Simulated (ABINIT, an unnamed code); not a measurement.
# Converging GW for TlCl (Fm-3m) in ABINIT

Wanted: a converged G0W0 gap of TlCl (Fm-3m), or an estimate of the limit.

Method: LDA and many-body steps on it, plane waves, in ABINIT 10.8.3.

## (1) Set-up

The structure is cubic, space group Fm-3m (No. 225). The conventional cell has a = 6.439 Å, b = 6.439 Å, c = 6.439 Å, α = 90.00°, β = 90.00°, γ = 90.00°. Nearest to Tl lie 6 Cl at 3.22 Å. Nearest to Cl lie 6 Tl at 3.22 Å. Farther neighbours and most contacts between anions are not listed.

As a file:

```cif
data_structure
_symmetry_space_group_name_H-M 'Fm-3m'
_symmetry_Int_Tables_number 225
_cell_length_a 6.4391
_cell_length_b 6.4391
_cell_length_c 6.4391
_cell_angle_alpha 90.000
_cell_angle_beta 90.000
_cell_angle_gamma 90.000
_cell_volume 266.98
loop_
_atom_site_label
_atom_site_type_symbol
_atom_site_symmetry_multiplicity
_atom_site_Wyckoff_symbol
_atom_site_fract_x
_atom_site_fract_y
_atom_site_fract_z
_atom_site_occupancy
Tl1 Tl 4 a 0.00000 0.00000 0.00000 1
Cl1 Cl 4 b 0.50000 0.00000 0.00000 1
```

The cell and positions are those that the Materials Project relaxed with its own functionals (PBE, PBE+U or r2SCAN), kept fixed. This is not the form that TlCl usually takes at ambient conditions. Spin-orbit coupling is left out unless a step names it.

## (2) Empty states on the mesh, 4×4×4 mesh, 217 bands

This step: ABINIT 10.8.3; DFT, LDA, plane waves, norm-conserving pseudopotentials.

The sums over transitions need many empty states on a uniform mesh; this step solves for them.

File run.abi:

```
acell 3*1.0 Angstrom
rprim 
  0.000000000000 3.219550764400 3.219550764400
  3.219550764400 0.000000000000 3.219550764400
  3.219550764400 3.219550764400 0.000000000000
ntypat 2
znucl 81 17
natom 2
typat 1 2
xred 
  0.000000000000 0.000000000000 0.000000000000
  0.500000000000 0.500000000000 0.500000000000
pp_dirpath "pseudos"
pseudos "Tl.upf, Cl.upf"
ecut 27
ngkpt 4 4 4
nshiftk 1
shiftk 0 0 0
kptopt 1
chksymbreak 0
irdden 1
istwfk *1
nband 217
prtvol 0
optdriver 6
gwr_task "HDIAGO"
paral_kgb 0
occopt 1
indata_prefix "in"
outdata_prefix "out"
tmpdata_prefix "tmp"
```

Launch:

```console
> OMP_NUM_THREADS=1 mpirun -n 4 abinit run.abi > log
```

What it wrote:

```text
.Version 10.8.3 of ABINIT. v10.8.2 released Aug 2026.

 Symmetries : space group Fm -3 m (#225); Bravais cF (face-center cubic)
[... echo of the input left out ...]
== DATASET  1 ==================================================================
-   mpi_nproc: 4, omp_nthreads: 1 (-1 if OMP is not activated)

--- !DatasetInfo
iteration_state: {dtset: 1, }
dimensions: {natom: 2, nkpt: 8, mband: 217, nsppol: 1, nspinor: 1, nspden: 1, mpw: 3042, }
cutoff_energies: {ecut:  27.0, pawecutdg:  -1.0, }
[...]
Direct band gap semiconductor
 Fundamental gap:     2.175 (eV)
   VBM:     0.742 (eV) at k: [ 5.0000E-01,  0.0000E+00,  0.0000E+00]
   CBM:     2.917 (eV) at k: [ 5.0000E-01,  0.0000E+00,  0.0000E+00]
 Direct gap:         2.175 (eV) at k: [ 5.0000E-01,  0.0000E+00,  0.0000E+00]

== END DATASET(S) ==============================================================
================================================================================

 -outvars: echo values of variables after computation  --------
           etotal      0.0000000000E+00
            nband         217
             nkpt           8
          spgroup         225
 [... the other variables as echoed above ...]

 Calculation completed.
```

Elapsed: 84 s, on 4 MPI ranks of Arm Neoverse N1, shared host; peak memory 2.2 GiB.

Numbers from this step:

```
gap                                                           : 2.175 eV
k of the valence top                                          : 0.5, 0, 0
k of the conduction bottom                                    : 0.5, 0, 0
least direct gap                                              : 2.175 eV
k points computed                                             : 8
lowest point of the top converged band, above the valence top : 112.7989 eV
```

On this mesh the gap is 2.175 eV.

The density comes from a self-consistent run that is not shown.

## (3) Screening, 4×4×4 mesh, 34 bands, screening to 76.2 eV

The RPA dielectric matrix is built and inverted for each q.

This step: RPA screening on LDA, plane waves, norm-conserving pseudopotentials.

run.abi, as its differences from that of step 2:

```diff
@@ -20,10 +20,11 @@
 chksymbreak 0
-irdden 1
 istwfk *1
-nband 217
-prtvol 0
-optdriver 6
-gwr_task "HDIAGO"
-paral_kgb 0
 occopt 1
+irdwfk 1
+optdriver 3
+nband 34
+ecuteps 2.8
+inclvkb 2
+awtr 1
+symchi 1
 indata_prefix "in"
```

What it wrote:

```text
.Version 10.8.3 of ABINIT. v10.8.2 released Aug 2026.

 Symmetries : space group Fm -3 m (#225); Bravais cF (face-center cubic)
[... echo of the input left out ...]
== DATASET  1 ==================================================================
-   mpi_nproc: 4, omp_nthreads: 1 (-1 if OMP is not activated)

--- !DatasetInfo
iteration_state: {dtset: 1, }
dimensions: {natom: 2, nkpt: 8, mband: 34, nsppol: 1, nspinor: 1, nspden: 1, mpw: 3042, }
cutoff_energies: {ecut:  27.0, pawecutdg:  -1.0, }
electrons: {nelect:   2.00000000E+01, charge:   0.00000000E+00, occopt:   1.00000000E+00, tsmear:   1.00000000E-02, }

 SCREENING: Calculation of the susceptibility and dielectric matrices

 Based on a program developped by R.W. Godby, V. Olevano, G. Onida, and L. Reining.
 Incorporated in ABINIT by V. Olevano, G.-M. Rignanese, and M. Torrent.
.Using double precision arithmetic ; gwpc =  8

[... cell and pseudopotentials left out ...]
--------------------------------------------------------------------------------

 ==== K-mesh for the wavefunctions ====
 Number of points in the irreducible wedge :     8
[... list of points left out ...]
 Together with 48 symmetry operations and time-reversal symmetry
 yields    64 points in the full Brillouin Zone.

 ==== Q-mesh for the screening function ====
 Number of points in the irreducible wedge :     8
[... list of points left out ...]
 Together with 48 symmetry operations and time-reversal symmetry
 yields    64 points in the full Brillouin Zone.

 setmesh: FFT mesh size selected  =    27x   27x   27
          total number of points  =        19683

 vcoul_init : cutoff-mode = AUXILIARY_FUNCTION
 q-points for optical limit:   1
     1)      0.000010    0.000020    0.000030

- screening: taking advantage of time-reversal symmetry
- Maximum band index for partially occupied states nbvw = 10
- Remaining bands to be divided among processors   nbcw = 24
- Number of bands treated by each node ~6

 Number of electrons calculated from density =   20.0000; Expected =   20.0000
 average of density, n =  0.044404
 r_s =    1.7519
 omega_plasma =   20.3266 [eV]

 calculating chi0 at frequencies [eV] :
  1    0.000000E+00    0.000000E+00
  2    0.000000E+00    2.032658E+01

--------------------------------------------------------------------------------
  q-point number  1        q = ( 0.000000, 0.000000, 0.000000) [r.l.u.]
--------------------------------------------------------------------------------
[... chi0 elements left out ...]
 For q-point:  0.000010 0.000020 0.000030
  dielectric constant =   4.4992
  dielectric constant without local fields =   5.4615

  Average fulfillment of the sum rule on Im[epsilon] for q-point    1 :     38.59  [%]
[... wings left out ...]
  q-point number  2        q = ( 0.250000, 0.000000, 0.000000) [r.l.u.]
--------------------------------------------------------------------------------
[... chi0 elements left out ...]
  Average fulfillment of the sum rule on Im[epsilon] for q-point    2 :     64.58  [%]

 [... 6 further q-points ...]
```

It took 15 s on 4 MPI ranks; peak memory 0.5 GiB; 58 s of CPU time.

This step gave:

```
ε∞ with local fields, on this mesh, along the program's q direction : 4.499
the same without local fields                                       : 5.462
plasma frequency                                                    : 20.33 eV
plane waves in the screening matrix                                 : 113
```

Local fields lower ε∞ by 18 %.

## (4) 34 bands, 76.2 eV

The self-energy is evaluated for the states that the input lists, and the levels follow from it, in one-shot runs by the linearised quasiparticle equation.

This step: G0W0 on LDA, plane waves, norm-conserving pseudopotentials.

run.abi, as its differences from that of step 3:

```diff
@@ -23,8 +23,17 @@
 irdwfk 1
-optdriver 3
+optdriver 4
 nband 34
+gwcalctyp 0
+ecutsigx 27
+symsigma 1
+nkptgw 2
+kptgw 
+  0.5000000000 0.0000000000 0.0000000000
+  0.0000000000 0.0000000000 0.0000000000
+bdgw 
+  8 13
+  8 13
 ecuteps 2.8
-inclvkb 2
-awtr 1
-symchi 1
+irdscr 1
+ppmodel 1
 indata_prefix "in"
```

What it wrote:

```text
.Version 10.8.3 of ABINIT. v10.8.2 released Aug 2026.

 Symmetries : space group Fm -3 m (#225); Bravais cF (face-center cubic)
[... echo of the input left out ...]
== DATASET  1 ==================================================================
-   mpi_nproc: 4, omp_nthreads: 1 (-1 if OMP is not activated)

--- !DatasetInfo
iteration_state: {dtset: 1, }
dimensions: {natom: 2, nkpt: 8, mband: 34, nsppol: 1, nspinor: 1, nspden: 1, mpw: 3042, }
cutoff_energies: {ecut:  27.0, pawecutdg:  -1.0, }
electrons: {nelect:   2.00000000E+01, charge:   0.00000000E+00, occopt:   1.00000000E+00, tsmear:   1.00000000E-02, }

 SIGMA: Calculation of the GW corrections

 Based on a program developped by R.W. Godby, V. Olevano, G. Onida, and L. Reining.
 Incorporated in ABINIT by V. Olevano, G.-M. Rignanese, and M. Torrent.
.Using double precision arithmetic ; gwpc =  8

[... cell and pseudopotentials left out ...]
--------------------------------------------------------------------------------

 ==== K-mesh for the wavefunctions ====
 Number of points in the irreducible wedge :     8
[... list of points left out ...]
 Together with 48 symmetry operations and time-reversal symmetry
 yields    64 points in the full Brillouin Zone.

 ==== Q-mesh for screening function ====
 Number of points in the irreducible wedge :     8
[... list of points left out ...]
 Together with 48 symmetry operations and time-reversal symmetry
 yields    64 points in the full Brillouin Zone.

 vcoul_init : cutoff-mode = AUXILIARY_FUNCTION
 q-points for optical limit:   1
     1)      0.000010    0.000020    0.000030
 setmesh: FFT mesh size selected  =    45x   45x   45
          total number of points  =        91125

 Number of electrons calculated from density =   20.0000; Expected =   20.0000
 average of density, n =  0.044404
 r_s =    1.7519
 omega_plasma =   20.3266 [eV]

 === KS Band Gaps ===
  >>>> For spin  1
   Minimum direct gap =   2.1755 [eV], located at k-point      :   0.5000  0.0000  0.0000
   Fundamental gap    =   2.1755 [eV], Top of valence bands at :   0.5000  0.0000  0.0000
                                       Bottom of conduction at :   0.5000  0.0000  0.0000
 SIGMA fundamental parameters:
 PLASMON POLE MODEL  1
 number of plane-waves for SigmaX                 2975
 number of plane-waves for SigmaC and W            113
 number of plane-waves for wavefunctions          2975
 number of bands                                    34
 number of independent spin polarizations            1
 number of spinorial components                      1
 number of k-points in IBZ                           8
 number of q-points in IBZ                           8
 number of symmetry operations                      48
 number of k-points in BZ                           64
 number of q-points in BZ                           64
 number of frequencies for dSigma/dE                 9
 frequency step for dSigma/dE [eV]                0.25
 number of omega for Sigma on real axis              0
 max omega for Sigma on real axis  [eV]           0.00
 zcut for avoiding poles [eV]                     0.10

 EPSILON^-1 parameters (SCR file):
 dimension of the eps^-1 matrix on file            113
 dimension of the eps^-1 matrix used               113
 number of plane-waves for wavefunctions          2975
 number of bands                                    34
 number of q-points in IBZ                           8
 number of frequencies                               2
 number of real frequencies                          1
 number of imag frequencies                          1

 matrix elements of self-energy operator (all in [eV])

 Perturbative Calculation

--- !SelfEnergy_ee
iteration_state: {dtset: 1, }
kpoint     : [   0.500,    0.000,    0.000, ]
spin       : 1
KS_gap     :    2.175
QP_gap     :    3.563
Delta_QP_KS:    1.387
data: !SigmaeeData |
     Band     E0 <VxcDFT>   SigX SigC(E0)      Z dSigC/dE  Sig(E)    E-E0       E
        8  -0.881 -13.991 -18.257   3.482   0.765  -0.307 -14.591  -0.600  -1.481
        9  -0.881 -13.991 -18.257   3.482   0.765  -0.307 -14.591  -0.600  -1.481
       10   0.742 -14.388 -17.213   2.161   0.791  -0.264 -14.913  -0.525   0.216
       11   2.917  -8.435  -5.073  -2.327   0.833  -0.201  -7.573   0.862   3.779
       12   5.337  -9.489  -5.756  -2.346   0.824  -0.213  -8.345   1.144   6.480
       13   5.337  -9.489  -5.756  -2.346   0.824  -0.213  -8.345   1.144   6.480

--- !SelfEnergy_ee
iteration_state: {dtset: 1, }
kpoint     : [   0.000,    0.000,    0.000, ]
spin       : 1
KS_gap     :    8.549
QP_gap     :   10.466
Delta_QP_KS:    1.917
data: !SigmaeeData |
     Band     E0 <VxcDFT>   SigX SigC(E0)      Z dSigC/dE  Sig(E)    E-E0       E
[...]
11   7.496 -10.428  -6.253  -2.667   0.810  -0.234  -9.206   1.222   8.719
       12   7.496 -10.428  -6.253  -2.667   0.810  -0.234  -9.206   1.222   8.719
       13   7.496 -10.428  -6.253  -2.667   0.810  -0.234  -9.206   1.222   8.719

== END DATASET(S) ==============================================================
================================================================================

 -outvars: echo values of variables after computation  --------
           etotal      0.0000000000E+00
            nband          34
             nkpt           8
          spgroup         225
 [... the other variables as echoed above ...]

 Calculation completed.
```

The job ended after 6.9 s (4 MPI ranks; peak memory 0.48 GiB).

This step gave:

- G0W0 gap on the points computed: 3.563 eV
- starting gap on the mesh: 2.175 eV
- k of the valence top: 0.5, 0, 0
- k of the conduction bottom: 0.5, 0, 0
- Z at the valence top: 0.791
- Z at the conduction bottom: 0.833
- least direct G0W0 gap on the computed points: 3.563 eV

The gap on the mesh goes from 2.18 eV to 3.56 eV, a correction of +1.39 eV.

## (5) Screening, 4×4×4 mesh, 91 bands, screening to 141.5 eV

This step: RPA screening on LDA, plane waves, norm-conserving pseudopotentials.

run.abi, as its differences from that of step 4:

```diff
@@ -23,17 +23,8 @@
 irdwfk 1
-optdriver 4
-nband 34
-gwcalctyp 0
-ecutsigx 27
-symsigma 1
-nkptgw 2
-kptgw 
-  0.5000000000 0.0000000000 0.0000000000
-  0.0000000000 0.0000000000 0.0000000000
-bdgw 
-  8 13
-  8 13
-ecuteps 2.8
-irdscr 1
-ppmodel 1
+optdriver 3
+nband 91
+ecuteps 5.2
+inclvkb 2
+awtr 1
+symchi 1
 indata_prefix "in"
```

What it wrote:

```text
.Version 10.8.3 of ABINIT. v10.8.2 released Aug 2026.

 Symmetries : space group Fm -3 m (#225); Bravais cF (face-center cubic)
[... echo of the input left out ...]
== DATASET  1 ==================================================================
-   mpi_nproc: 4, omp_nthreads: 1 (-1 if OMP is not activated)

--- !DatasetInfo
iteration_state: {dtset: 1, }
dimensions: {natom: 2, nkpt: 8, mband: 91, nsppol: 1, nspinor: 1, nspden: 1, mpw: 3042, }
cutoff_energies: {ecut:  27.0, pawecutdg:  -1.0, }
electrons: {nelect:   2.00000000E+01, charge:   0.00000000E+00, occopt:   1.00000000E+00, tsmear:   1.00000000E-02, }

 SCREENING: Calculation of the susceptibility and dielectric matrices

 Based on a program developped by R.W. Godby, V. Olevano, G. Onida, and L. Reining.
 Incorporated in ABINIT by V. Olevano, G.-M. Rignanese, and M. Torrent.
.Using double precision arithmetic ; gwpc =  8

[... cell and pseudopotentials left out ...]
--------------------------------------------------------------------------------

 ==== K-mesh for the wavefunctions ====
 Number of points in the irreducible wedge :     8
[... list of points left out ...]
 Together with 48 symmetry operations and time-reversal symmetry
 yields    64 points in the full Brillouin Zone.

 ==== Q-mesh for the screening function ====
 Number of points in the irreducible wedge :     8
[... list of points left out ...]
 Together with 48 symmetry operations and time-reversal symmetry
 yields    64 points in the full Brillouin Zone.

 setmesh: FFT mesh size selected  =    30x   30x   30
          total number of points  =        27000

 vcoul_init : cutoff-mode = AUXILIARY_FUNCTION
 q-points for optical limit:   1
     1)      0.000010    0.000020    0.000030

- screening: taking advantage of time-reversal symmetry
- Maximum band index for partially occupied states nbvw = 10
- Remaining bands to be divided among processors   nbcw = 81
- Number of bands treated by each node ~20

 Number of electrons calculated from density =   20.0000; Expected =   20.0000
 average of density, n =  0.044404
 r_s =    1.7519
 omega_plasma =   20.3266 [eV]

 calculating chi0 at frequencies [eV] :
  1    0.000000E+00    0.000000E+00
  2    0.000000E+00    2.032658E+01

--------------------------------------------------------------------------------
  q-point number  1        q = ( 0.000000, 0.000000, 0.000000) [r.l.u.]
--------------------------------------------------------------------------------
[... chi0 elements left out ...]
 For q-point:  0.000010 0.000020 0.000030
  dielectric constant =   4.5159
  dielectric constant without local fields =   5.5423

  Average fulfillment of the sum rule on Im[epsilon] for q-point    1 :     79.62  [%]
[... wings left out ...]
  q-point number  2        q = ( 0.250000, 0.000000, 0.000000) [r.l.u.]
--------------------------------------------------------------------------------
[... chi0 elements left out ...]
  Average fulfillment of the sum rule on Im[epsilon] for q-point    2 :    107.48  [%]

 [... 6 further q-points ...]
```

Wall time 57 s (4 MPI ranks); peak memory 0.8 GiB; 3.8 min of CPU time.

Numbers from this step:

| Quantity | Value |
| --- | --- |
| ε∞ with local fields, on this mesh, along the program's q direction | 4.516 |
| the same without local fields | 5.542 |
| plasma frequency | 20.33 eV |
| plane waves in the screening matrix | 259 |

(Part 1 of 2 ends here.)

[Paths, hosts, dates, memory and timing lines, banners, echoed tables and standing remarks are left out of the program output.]

[Logs are printed without paths, hosts, clocks, repeated set-up lines and the standing remarks that a program may print on its own settings, such as how far it seeks lower states.]

[Runs of the session that timed out or met a known fault of the program may be left out.]

[Hosts, paths, dates, database ids (printed as entryN), source tags and the programs' standing remarks are cut or masked in the printed files.]

[G0W0 gaps are taken among the corrected bands and points alone; a level outside them can change the order at an edge.]

[Where the unnamed code stands beside ABINIT at settings called matched, ABINIT's density can come from a denser mesh and the files from another edition; pairs whose starting gaps differed by over 0.03 eV were left out, so agreement reads better than it is.]
